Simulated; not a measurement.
**V_N in GaN (P6_3mc), charge +3**

One charge state (+3) of a vacancy in GaN (P6_3mc), run in a cell of 72 host atoms with 1 N taken out.

Calculated with an electronic-structure code; plane-wave PAW DFT, r2SCAN and HSE06; relaxation and single points of a defect supercell at fixed charge in a uniform background.

This is a report of a sequence of runs, with most program output left out.

## (1) The structure

The cell holds 71 atoms: 36 Ga and 35 N. Its edges and angles: a = 9.549 Å, b = 9.549 Å, c = 10.367 Å, α = 90.0°, β = 90.0°, γ = 120.0°. It derives from GaN (space group P6_3mc). Nearest the centre at fractional (0.556, 0.444, 0.438): Ga26 at 1.95 Å, Ga57 at 1.95 Å, Ga34 at 1.95 Å, Ga33 at 1.95 Å, N28 at 3.18 Å, N59 at 3.18 Å, N35 at 3.18 Å, N32 at 3.18 Å. The cell carries charge +3.

Structure file:

```xyz
71
Lattice="9.5493 0.0000 0.0000 -4.7746 8.2699 0.0000 0.0000 0.0000 10.3672" Properties=species:S:1:pos:R:3 pbc="T T T"
Ga    1.5915    0.9189    2.5871
Ga    0.0000    1.8377    5.1789
N     1.5915    0.9189    4.5403
N     0.0000    1.8377    1.9485
Ga    1.5915    0.9189    7.7707
Ga    0.0000    1.8377   10.3625
N     1.5915    0.9189    9.7239
N     0.0000    1.8377    7.1321
Ga    0.0000    3.6755    2.5871
Ga   -1.5916    4.5944    5.1789
N     0.0000    3.6755    4.5403
N    -1.5916    4.5944    1.9485
Ga    0.0000    3.6755    7.7707
Ga   -1.5916    4.5944   10.3625
N     0.0000    3.6755    9.7239
N    -1.5916    4.5944    7.1321
Ga   -1.5916    6.4322    2.5871
Ga   -3.1831    7.3510    5.1789
N    -1.5916    6.4322    4.5403
N    -3.1831    7.3510    1.9485
Ga   -1.5916    6.4322    7.7707
Ga   -3.1831    7.3510   10.3625
N    -1.5916    6.4322    9.7239
N    -3.1831    7.3510    7.1321
Ga    4.7747    0.9189    2.5871
Ga    3.1831    1.8377    5.1789
N     4.7747    0.9189    4.5403
N     3.1831    1.8377    1.9485
Ga    4.7747    0.9189    7.7707
Ga    3.1831    1.8377   10.3625
N     4.7747    0.9189    9.7239
N     3.1831    1.8377    7.1321
Ga    3.1832    3.6755    2.5871
Ga    1.5915    4.5944    5.1789
N     1.5915    4.5944    1.9485
Ga    3.1832    3.6755    7.7707
Ga    1.5915    4.5944   10.3625
N     3.1832    3.6755    9.7239
N     1.5915    4.5944    7.1321
Ga    1.5916    6.4322    2.5871
Ga    0.0000    7.3510    5.1789
N     1.5916    6.4322    4.5403
N     0.0000    7.3510    1.9485
Ga    1.5916    6.4322    7.7707
Ga    0.0000    7.3510   10.3625
N     1.5916    6.4322    9.7239
N     0.0000    7.3510    7.1321
Ga    7.9577    0.9189    2.5871
Ga    6.3662    1.8377    5.1789
N     7.9577    0.9189    4.5403
N     6.3662    1.8377    1.9485
Ga    7.9577    0.9189    7.7707
Ga    6.3662    1.8377   10.3625
N     7.9577    0.9189    9.7239
N     6.3662    1.8377    7.1321
Ga    6.3662    3.6755    2.5871
Ga    4.7746    4.5944    5.1789
N     6.3662    3.6755    4.5403
N     4.7746    4.5944    1.9485
Ga    6.3662    3.6755    7.7707
Ga    4.7746    4.5944   10.3625
N     6.3662    3.6755    9.7239
N     4.7746    4.5944    7.1321
Ga    4.7746    6.4322    2.5871
Ga    3.1831    7.3510    5.1789
N     4.7746    6.4322    4.5403
N     3.1831    7.3510    1.9485
Ga    4.7746    6.4322    7.7707
Ga    3.1831    7.3510   10.3625
N     4.7746    6.4322    9.7239
N     3.1831    7.3510    7.1321
```

Known beforehand: the electronic dielectric constant, (5.84, 5.84, 6.02), and the static one, (10.10, 10.10, 11.18), computed on the host (DFPT, PBEsol).

The cell's shortest repeat is 9.5 Å.

## (2) Geometry, r2SCAN

Random displacements of about 0.05 Å break the site symmetry at the start, so that the relaxation can reach a distorted minimum if there is one. Forces are taken at one point at (¼, ¼, ¼). The cell holds 3 electrons fewer than the neutral one, with a uniform background that keeps it neutral on the whole.

Input file qp3.relax/input.yaml:

```yaml
crystal:
  lattice:
    - [3.18308641, 0.0, 0.0]
    - [-1.5915432, 2.75663369, 0.0]
    - [0.0, 0.0, 5.18358056]
  atoms:
    - { symbol: Ga, position: [0.666667, 0.333333, 0.499108] }
    - { symbol: Ga, position: [0.333333, 0.666667, 0.999108] }
    - { symbol: "N", position: [0.666667, 0.333333, 0.875892] }
    - { symbol: "N", position: [0.333333, 0.666667, 0.375892] }
  supercell: [3, 3, 2]
  defects: [{ vacancy: 34 }]
total_charge: 3
basis:
  ecutwfc: 500
  xc_grid: 2
hamiltonian:
  xc: r2scan
kpoints:
  mp_grid: { grid: [1, 1, 1], shift: [0.25, 0.25, 0.25] }
scf:
  occupations: { method: fixed }
  max_iter: 60
output:
  forces: true
  charged_corrections:
    epsilon: [5.84, 5.84, 6.02]
    static_epsilon: [10.1, 10.1, 11.18]
    defect_position: [0.555556, 0.444444, 0.437946]
relax:
  f_tol: 0.02
  max_steps: 60
  random_displacement: { amplitude: 0.05, seed: 2141 }
checkpoint:
  write: "../qp3.relax.run"
  compress: false
  write_wavefunctions: true
  write_every: 100000
```

On the command line:

```
> dft run input.yaml --threads 32 --pin off --max-ram 84787MiB --backend cuda --events-out ev --progress --plain --runs-dir out --max-vram 78GiB
```

The job ended after 8.3 s (1 × NVIDIA GB200 with 32 threads of Arm Neoverse V2, shared host; peak memory 1.8 GiB; 29 s of CPU time).

Relaxation path:

```csv
step,energy less that of the first step (eV),largest force component (eV/Å)
1,0.0000,1.4982
2,-1.6083,1.5314
3,-3.2328,1.1731
4,-3.6032,0.5242
5,-3.6464,0.0932
6,-3.6502,0.0374
7,-3.6501,0.0224
8,-3.6502,0.0374
9,-3.6501,0.0224
10,-3.6507,0.0070
```

Relaxation steps 7, 9 were tried and not accepted.

The atoms that moved most (Å, from the sites as typed, ahead of the random displacement, the mean shift of all atoms taken out):

| atom | dx | dy | dz | length |
| --- | --- | --- | --- | --- |
| Ga33 | 0.003 | -0.003 | -0.452 | 0.452 |
| Ga34 | -0.305 | 0.176 | 0.133 | 0.376 |
| Ga57 | 0.301 | 0.178 | 0.132 | 0.374 |
| Ga26 | -0.003 | -0.348 | 0.132 | 0.372 |
| Ga37 | -0.036 | 0.021 | -0.053 | 0.068 |
| Ga61 | 0.032 | 0.022 | -0.053 | 0.066 |
| Ga30 | -0.003 | -0.038 | -0.053 | 0.066 |
| Ga60 | 0.031 | -0.025 | 0.030 | 0.050 |

The largest force component ends at 0.0070 eV/Å, within the tolerance of 0.02 eV/Å. The energy fell by 3.65 eV, counted from the randomly displaced start.

Neighbours of the ideal centre at the end:

| atom | distance (Å) |
| --- | --- |
| Ga26 | 2.315 |
| Ga57 | 2.318 |
| Ga34 | 2.320 |
| Ga33 | 2.410 |
| N27 | 3.173 |
| N58 | 3.175 |
| N3 | 3.176 |
| N11 | 3.179 |
| N66 | 3.179 |
| N42 | 3.180 |
| N39 | 3.188 |
| N32 | 3.190 |
| N63 | 3.191 |
| N35 | 3.193 |
| N28 | 3.197 |
| N59 | 3.198 |

## (3) Levels and charges at this geometry

Defect states can disperse in a cell of this size, so the energy is taken again at a 2×2×2 shifted mesh, on the relaxed structure. This run also reports how far each state near the gap is spread.

The sampling is now a 2×2×2 shifted mesh.

Input file qp3.semi/input.yaml:

```yaml
crystal:
  checkpoint: "../qp3.relax.run"
  host: checkpoint
total_charge: 3
basis:
  ecutwfc: 500
  xc_grid: 2
hamiltonian:
  xc: r2scan
kpoints:
  mp_grid: { grid: [2, 2, 2], shift: [0.5, 0.5, 0.5] }
scf:
  occupations: { method: fixed }
  max_iter: 60
output:
  forces: true
  charged_corrections:
    epsilon: [5.84, 5.84, 6.02]
    static_epsilon: [10.1, 10.1, 11.18]
    defect_position: [0.555556, 0.444444, 0.437946]
  eigenvalues: true
  eigenstates: { localisation: true }
checkpoint:
  read: "../qp3.relax.run"
  write: "../qp3.semi.run"
  compress: false
  write_wavefunctions: false
  write_every: 100000
```

The job ended after 3.1 s (1 × NVIDIA GB200 with 32 threads; peak memory 1.8 GiB).

Under r2SCAN at a 2×2×2 shifted mesh the largest force component on this structure is 0.04 eV/Å.

From eigenstates.tsv, first k-point; energies on the run's zero. The participation number counts the atoms that a state is spread over, of 71; bands count from 0.

```
spin  band  energy (eV)  occupation  participation  largest share on  share
both   314        8.650        2.00           36.3                N4   0.06
both   315        8.753        2.00           40.0               N46   0.05
both   316        8.766        2.00           38.3               N62   0.06
both   317        8.829        2.00           36.5               N12   0.05
both   318        9.017        2.00           40.9               N50   0.04
both   319        9.095        2.00           35.2               N23   0.06
both   320       10.924        0.00           11.8              Ga34   0.16
both   321       12.894        0.00           19.7              Ga57   0.14
both   322       13.280        0.00           25.8              Ga34   0.10
both   323       13.369        0.00           17.7              Ga34   0.16
both   324       13.525        0.00           19.6              Ga33   0.16
```

Under r2SCAN at the first k-point of a 2×2×2 shifted mesh, the highest filled state is spread over 35 of 71 atoms, and the lowest empty one, 1.83 eV above it, is spread over 12 of 71 atoms.

## (4) Relaxing the atoms, HSE06

A change of functional changes the forces, most of all where a carrier localises, so the structure is relaxed again under HSE06.

The sampling is now one point at (¼, ¼, ¼).

Input file qp3.hrelax/input.yaml:

```yaml
crystal:
  checkpoint: "../qp3.relax.run"
  host: checkpoint
total_charge: 3
basis:
  ecutwfc: 420
  xc_grid: 2
hamiltonian:
  xc: hse06
kpoints:
  mp_grid: { grid: [1, 1, 1], shift: [0.25, 0.25, 0.25] }
scf:
  occupations: { method: fixed }
  max_iter: 60
output:
  forces: true
  charged_corrections:
    epsilon: [5.84, 5.84, 6.02]
    static_epsilon: [10.1, 10.1, 11.18]
    defect_position: [0.555556, 0.444444, 0.437946]
relax:
  f_tol: 0.03
  max_steps: 40
  escape_saddle: false
checkpoint:
  write: "../qp3.hrelax.run"
  compress: false
  write_wavefunctions: true
  write_every: 100000
```

It took 14 s on 1 × NVIDIA GB200 with 32 threads; peak memory 2.6 GiB; 62 s of CPU time.

Relaxation path:

| step | energy less that of the first step (eV) | largest force component (eV/Å) |
| --- | --- | --- |
| 1 | 0.0000 | 0.1443 |
| 2 | -0.0047 | 0.0415 |
| 3 | -0.0055 | 0.0150 |

The atoms that moved most (Å):

```csv
atom,dx,dy,dz,length
Ga33,0.000,0.001,-0.020,0.020
Ga26,0.000,-0.013,0.007,0.015
Ga34,-0.011,0.006,0.007,0.014
Ga57,0.010,0.006,0.006,0.013
```

The largest force component ends at 0.0150 eV/Å, within the tolerance of 0.03 eV/Å. The energy fell by 0.01 eV.

The atoms nearest to the centre after the run:

```
atom  distance (Å)
Ga26         2.330
Ga57         2.332
Ga34         2.334
Ga33         2.430
 N27         3.172
 N58         3.173
  N3         3.174
 N66         3.177
 N11         3.177
 N42         3.178
 N39         3.189
 N32         3.191
 N63         3.192
 N35         3.194
 N28         3.198
 N59         3.199
```

## (5) Single point on the relaxed structure

This run also reports how far each state near the gap is spread.

Input file qp3.hyb/input.yaml:

```yaml
crystal:
  checkpoint: "../qp3.hrelax.run"
  host: checkpoint
total_charge: 3
basis:
  ecutwfc: 420
  xc_grid: 2
hamiltonian:
  xc: hse06
kpoints:
  mp_grid: { grid: [1, 1, 1], shift: [0.25, 0.25, 0.25] }
scf:
  occupations: { method: fixed }
  max_iter: 60
output:
  forces: true
  charged_corrections:
    epsilon: [5.84, 5.84, 6.02]
    static_epsilon: [10.1, 10.1, 11.18]
    defect_position: [0.555556, 0.444444, 0.437946]
  eigenvalues: true
  eigenstates: { localisation: true }
checkpoint:
  read: "../qp3.hrelax.run"
  write: "../qp3.hyb.run"
  compress: false
  write_wavefunctions: false
  write_every: 100000
```

Elapsed: 6.2 s, on 1 × NVIDIA GB200 with 32 threads; peak memory 2.5 GiB; 35 s of CPU time.

Under HSE06 at one point at (¼, ¼, ¼), the highest filled state is spread over 35 of 71 atoms, and the lowest empty one, 2.70 eV above it, is spread over 11 of 71 atoms.

## (6) Results

```json
{
 "charge": "+3",
 "total moment": "none, the run has no spin polarisation",
 "energy gained in the first finished relaxation of this state as set up": "3.65 eV, from the randomly displaced start",
 "largest displacement from the ideal sites (HSE06)": "0.47 Å, counted against the far atoms",
 "atoms nearest to the centre (HSE06)": "Ga 2.33, Ga 2.33, Ga 2.33, Ga 2.43, N 3.17, N 3.17, N 3.17, N 3.18, N 3.18, N 3.18, N 3.19, N 3.19, N 3.19, N 3.19 Å",
 "highest filled state at the first k-point (r2SCAN, 2×2×2 shifted mesh)": "spread over 35 of 71 atoms",
 "lowest empty state at the first k-point (r2SCAN, 2×2×2 shifted mesh)": "1.83 eV above it, spread over 12 of 71 atoms",
 "highest filled state at the first k-point (HSE06, one point at (¼, ¼, ¼))": "spread over 35 of 71 atoms",
 "lowest empty state at the first k-point (HSE06, one point at (¼, ¼, ¼))": "2.70 eV above it, spread over 11 of 71 atoms"
}
```

What this shows: At charge +3 the cell relaxes by 3.65 eV from its start (a figure that depends in part on that start) in its first finished relaxation; after the last one (HSE06) atoms stand up to 0.47 Å from the ideal sites; at the first k-point (r2SCAN, 2×2×2 shifted mesh) the highest filled state is spread over 35 of 71 atoms and the lowest empty one lies 1.83 eV above it. The energy fell by 3.651 eV from the randomly displaced start; against the sites as typed, Ga33 ends farthest off, by 0.45 Å, once the mean shift is taken out. Under HSE06, from the first step to the last the energy fell by 0.006 eV, and the largest move was 0.020 Å (Ga33). Limits (HSE06 results): one k-point off the zone centre stands for the whole zone.

[Logs are printed without paths, hosts, clocks, repeated set-up lines and the standing remarks that a program may print on its own settings, such as how far it seeks lower states.]

[Hosts, paths, dates, database ids (printed as entryN), source tags and the programs' standing remarks are cut or masked in the printed files.]

[A defect's name tells the site on which it was built; relaxed atoms can leave that site.]

[For some hosts the program warned that the k-mesh of the response run may be too coarse for force constants and the static dielectric constant; such warnings are not shown here.]
